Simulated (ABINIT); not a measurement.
**KMgF3 (Pm-3m): G0W0 in ABINIT against the wavefunction cutoff in GW**

Wanted: the cheapest wavefunction cutoff in GW that holds the gap of KMgF3 (Pm-3m).

Method: PBE and many-body steps on it, plane waves, in ABINIT 10.8.3.

Most raw output is cut from this account.

### 1. The starting structure

The structure is cubic, space group Pm-3m (No. 221). The conventional cell has a = 3.986 Å, b = 3.986 Å, c = 3.986 Å, α = 90.00°, β = 90.00°, γ = 90.00°. Nearest to K lie 12 F at 2.82 Å. Mg has 6 F at 1.99 Å nearest. Nearest to F lie 2 Mg at 1.99 Å and 4 K at 2.82 Å. Farther neighbours and most contacts between anions are not listed.

The cell and positions come from the Crystallography Open Database and are kept as given unless a step says otherwise.

### 2. Screening, 2×2×2 mesh, 46 bands, screening to 106.1 eV

This step: ABINIT 10.8.3; RPA screening on PBE, plane waves, norm-conserving pseudopotentials.

The RPA dielectric matrix is built and inverted for each q.

Contents of run.abi:

```
acell 3*1.0 Angstrom
rprim 
  3.985900000000 0.000000000000 0.000000000000
  0.000000000000 3.985900000000 0.000000000000
  0.000000000000 0.000000000000 3.985900000000
ntypat 3
znucl 19 12 9
natom 5
typat 1 2 3 3 3
xred 
  0.500000000000 0.500000000000 0.500000000000
  0.000000000000 0.000000000000 0.000000000000
  0.500000000000 0.000000000000 0.000000000000
  0.000000000000 0.500000000000 0.000000000000
  0.000000000000 0.000000000000 0.500000000000
pp_dirpath "pseudos"
pseudos "K.upf, Mg.upf, F.upf"
ecut 38
ngkpt 2 2 2
nshiftk 1
shiftk 0 0 0
kptopt 1
chksymbreak 0
istwfk *1
occopt 1
irdwfk 1
optdriver 3
nband 46
ecuteps 3.9
inclvkb 2
awtr 1
symchi 1
ecutwfn 11.4
indata_prefix "in"
outdata_prefix "out"
tmpdata_prefix "tmp"
```

The run is started by

```console
$ OMP_NUM_THREADS=1 mpirun -n 4 abinit run.abi > log
```

Run time: 3.3 s. Hardware: 4 MPI ranks of Arm Neoverse V1, shared host; peak memory 0.28 GiB.

Numbers from this step:

```yaml
eps_infinity_with_local_fields_on_this_mesh_along_the_program_s_q_direction: 2.066
the_same_without_local_fields: 2.200
plasma_frequency: 29.22 eV
plane_waves_in_the_screening_matrix: 171
```

Local fields lower ε∞ by 6 %. On a Γ-centred mesh this coarse the value itself is usually too large, while a short band sum pulls it down.

### 3. 11.4 Ha

This step: G0W0 on PBE, plane waves, norm-conserving pseudopotentials.

Changes to run.abi since step 2:

```diff
@@ -26,8 +26,17 @@
 irdwfk 1
-optdriver 3
+optdriver 4
 nband 46
+gwcalctyp 0
+ecutsigx 11.4
+symsigma 1
+nkptgw 2
+kptgw 
+  0.5000000000 0.5000000000 0.5000000000
+  0.0000000000 0.0000000000 0.0000000000
+bdgw 
+  18 23
+  18 23
 ecuteps 3.9
-inclvkb 2
-awtr 1
-symchi 1
+irdscr 1
+ppmodel 1
 ecutwfn 11.4
```

Run time: 3.5 s. Hardware: 4 MPI ranks; peak memory 0.3 GiB.

Numbers from this step:

* G0W0 gap on the points computed: 10.99 eV
* starting gap on the mesh: 7.353 eV
* k of the valence top: 0.5, 0.5, 0.5
* k of the conduction bottom: 0, 0, 0
* Z at the valence top: 0.839
* Z at the conduction bottom: 0.9
* least direct G0W0 gap on the computed points: 11.43 eV

### 4. Screening, 2×2×2 mesh, 46 bands, screening to 106.1 eV

This step: RPA screening on PBE, plane waves, norm-conserving pseudopotentials.

Changes to run.abi since step 3:

```diff
@@ -26,18 +26,9 @@
 irdwfk 1
-optdriver 4
+optdriver 3
 nband 46
-gwcalctyp 0
-ecutsigx 11.4
-symsigma 1
-nkptgw 2
-kptgw 
-  0.5000000000 0.5000000000 0.5000000000
-  0.0000000000 0.0000000000 0.0000000000
-bdgw 
-  18 23
-  18 23
 ecuteps 3.9
-irdscr 1
-ppmodel 1
-ecutwfn 11.4
+inclvkb 2
+awtr 1
+symchi 1
+ecutwfn 19
 indata_prefix "in"
```

It took 3.9 s on 4 MPI ranks; peak memory 0.36 GiB.

This step gave:

```yaml
eps_infinity_with_local_fields_on_this_mesh_along_the_program_s_q_direction: 1.996
the_same_without_local_fields: 2.120
plasma_frequency: 29.48 eV
plane_waves_in_the_screening_matrix: 171
```

### 5. 19 Ha

The self-energy is evaluated for the states that the input lists, and the levels follow from it, in one-shot runs by the linearised quasiparticle equation.

This step: G0W0 on PBE, plane waves, norm-conserving pseudopotentials.

Changes to run.abi since step 4:

```diff
@@ -26,8 +26,17 @@
 irdwfk 1
-optdriver 3
+optdriver 4
 nband 46
+gwcalctyp 0
+ecutsigx 19
+symsigma 1
+nkptgw 2
+kptgw 
+  0.5000000000 0.5000000000 0.5000000000
+  0.0000000000 0.0000000000 0.0000000000
+bdgw 
+  18 23
+  18 23
 ecuteps 3.9
-inclvkb 2
-awtr 1
-symchi 1
+irdscr 1
+ppmodel 1
 ecutwfn 19
```

The job ended after 3.7 s (4 MPI ranks; peak memory 0.36 GiB; 14 s of CPU time).

Numbers from this step:

```yaml
g0w0_gap_on_the_points_computed: 11.31 eV
starting_gap_on_the_mesh: 7.353 eV
k_of_the_valence_top: 0.5, 0.5, 0.5
k_of_the_conduction_bottom: 0, 0, 0
z_at_the_valence_top: 0.828
z_at_the_conduction_bottom: 0.9
least_direct_g0w0_gap_on_the_computed_points: 11.67 eV
```

The gap on the mesh goes from 7.35 eV to 11.31 eV, a correction of +3.96 eV.

### 6. Screening, 2×2×2 mesh, 46 bands, screening to 106.1 eV

This step: RPA screening on PBE, plane waves, norm-conserving pseudopotentials.

Changes to run.abi since step 5:

```diff
@@ -26,18 +26,9 @@
 irdwfk 1
-optdriver 4
+optdriver 3
 nband 46
-gwcalctyp 0
-ecutsigx 19
-symsigma 1
-nkptgw 2
-kptgw 
-  0.5000000000 0.5000000000 0.5000000000
-  0.0000000000 0.0000000000 0.0000000000
-bdgw 
-  18 23
-  18 23
 ecuteps 3.9
-irdscr 1
-ppmodel 1
-ecutwfn 19
+inclvkb 2
+awtr 1
+symchi 1
+ecutwfn 28.5
 indata_prefix "in"
```

It took 4.4 s on 4 MPI ranks; peak memory 0.43 GiB; 17 s of CPU time.

Numbers from this step:

```
ε∞ with local fields, on this mesh, along the program's q direction : 1.979
the same without local fields                                       : 2.101
plasma frequency                                                    : 29.51 eV
plane waves in the screening matrix                                 : 171
```

### 7. 28.5 Ha

This step: G0W0 on PBE, plane waves, norm-conserving pseudopotentials.

Changes to run.abi since step 6:

```diff
@@ -26,8 +26,17 @@
 irdwfk 1
-optdriver 3
+optdriver 4
 nband 46
+gwcalctyp 0
+ecutsigx 28.5
+symsigma 1
+nkptgw 2
+kptgw 
+  0.5000000000 0.5000000000 0.5000000000
+  0.0000000000 0.0000000000 0.0000000000
+bdgw 
+  18 23
+  18 23
 ecuteps 3.9
-inclvkb 2
-awtr 1
-symchi 1
+irdscr 1
+ppmodel 1
 ecutwfn 28.5
```

The job ended after 4 s (4 MPI ranks; peak memory 0.5 GiB).

This step gave:

| Property | Result |
| --- | --- |
| G0W0 gap on the points computed | 11.33 eV |
| starting gap on the mesh | 7.353 eV |
| k of the valence top | 0.5, 0.5, 0.5 |
| k of the conduction bottom | 0, 0, 0 |
| least direct G0W0 gap on the computed points | 11.69 eV |

Against the run before, the gap moves by +0.023 eV.

### 8. Screening, 2×2×2 mesh, 46 bands, screening to 106.1 eV

This step: RPA screening on PBE, plane waves, norm-conserving pseudopotentials.

Changes to run.abi since step 7:

```diff
@@ -26,18 +26,8 @@
 irdwfk 1
-optdriver 4
+optdriver 3
 nband 46
-gwcalctyp 0
-ecutsigx 28.5
-symsigma 1
-nkptgw 2
-kptgw 
-  0.5000000000 0.5000000000 0.5000000000
-  0.0000000000 0.0000000000 0.0000000000
-bdgw 
-  18 23
-  18 23
 ecuteps 3.9
-irdscr 1
-ppmodel 1
-ecutwfn 28.5
+inclvkb 2
+awtr 1
+symchi 1
 indata_prefix "in"
```

Run time: 5.5 s. Hardware: 4 MPI ranks; peak memory 0.47 GiB.

This step gave:

- ε∞ with local fields, on this mesh, along the program's q direction: 1.978
- the same without local fields: 2.100
- plasma frequency: 29.51 eV
- plane waves in the screening matrix: 171

### 9. 38 Ha

This step: G0W0 on PBE, plane waves, norm-conserving pseudopotentials.

Changes to run.abi since step 8:

```diff
@@ -26,8 +26,17 @@
 irdwfk 1
-optdriver 3
+optdriver 4
 nband 46
+gwcalctyp 0
+ecutsigx 38
+symsigma 1
+nkptgw 2
+kptgw 
+  0.5000000000 0.5000000000 0.5000000000
+  0.0000000000 0.0000000000 0.0000000000
+bdgw 
+  18 23
+  18 23
 ecuteps 3.9
-inclvkb 2
-awtr 1
-symchi 1
+irdscr 1
+ppmodel 1
 indata_prefix "in"
```

It took 4.5 s on 4 MPI ranks; peak memory 0.62 GiB; 18 s of CPU time.

Numbers from this step:

- G0W0 gap on the points computed: 11.37 eV
- starting gap on the mesh: 7.353 eV
- k of the valence top: 0.5, 0.5, 0.5
- k of the conduction bottom: 0, 0, 0
- least direct G0W0 gap on the computed points: 11.73 eV

Against the run before, the gap moves by +0.033 eV.

### 10. Side by side

Times are wall times on 4 MPI ranks of Arm Neoverse V1, shared host, good to a factor of about two. A run's time includes the screening step that it read.

```csv
run,mesh,bands,screening cutoff (eV),DFT gap (eV),gap on the mesh (eV),direct (eV),ε∞ used,time
11.4 Ha,2×2×2,46,106.1,7.353,10.992,11.427,2.07,6.8 s
19 Ha,2×2×2,46,106.1,7.353,11.311,11.669,2.00,7.6 s
28.5 Ha,2×2×2,46,106.1,7.353,11.334,11.693,1.98,8.3 s
38 Ha,2×2×2,46,106.1,7.353,11.367,11.726,1.98,10 s
```

### 11. Summary of results

```
11.4 Ha      : 10.992 eV
19 Ha        : 11.311 eV
28.5 Ha      : 11.334 eV
38 Ha        : 11.367 eV
known limits : not at the basis limit; coarse k mesh
```

**Reading.** The setting moved: wavefunction cutoff in GW. From 11.4 Ha to 38 Ha the gap moves by +0.37 eV. The last step still moves it by +0.033 eV. Bands and screening cutoff are coupled, so a series along one setting does not show full convergence. The exchange cutoff follows the wavefunction cutoff here. Bands and cutoff are finite, so the gap is not at the basis limit. The miss can reach some tenths of an eV and take either sign; the mesh is an error of its own. In the G0W0 runs levels were corrected at 2 k points alone, so a gap called «on the mesh» is the least over those, and an edge elsewhere would be missed. The 2×2×2 mesh is coarse for this cell, which bears on the long-range parts of exchange and screening. This is the ideal cubic cell; many perovskites, halides above all, are cubic only on average, and local tilts or off-centring can widen the gap.

[Paths, hosts, dates, memory and timing lines, banners, echoed tables and standing remarks are left out of the program output.]

[Logs are printed without paths, hosts, clocks, repeated set-up lines and the standing remarks that a program may print on its own settings, such as how far it seeks lower states.]

[Runs of the session that timed out or met a known fault of the program may be left out.]

[Hosts, paths, dates, database ids (printed as entryN), source tags and the programs' standing remarks are cut or masked in the printed files.]

[G0W0 gaps are taken among the corrected bands and points alone; a level outside them can change the order at an edge.]

[Where the unnamed code stands beside ABINIT at settings called matched, ABINIT's density can come from a denser mesh and the files from another edition; pairs whose starting gaps differed by over 0.03 eV were left out, so agreement reads better than it is.]
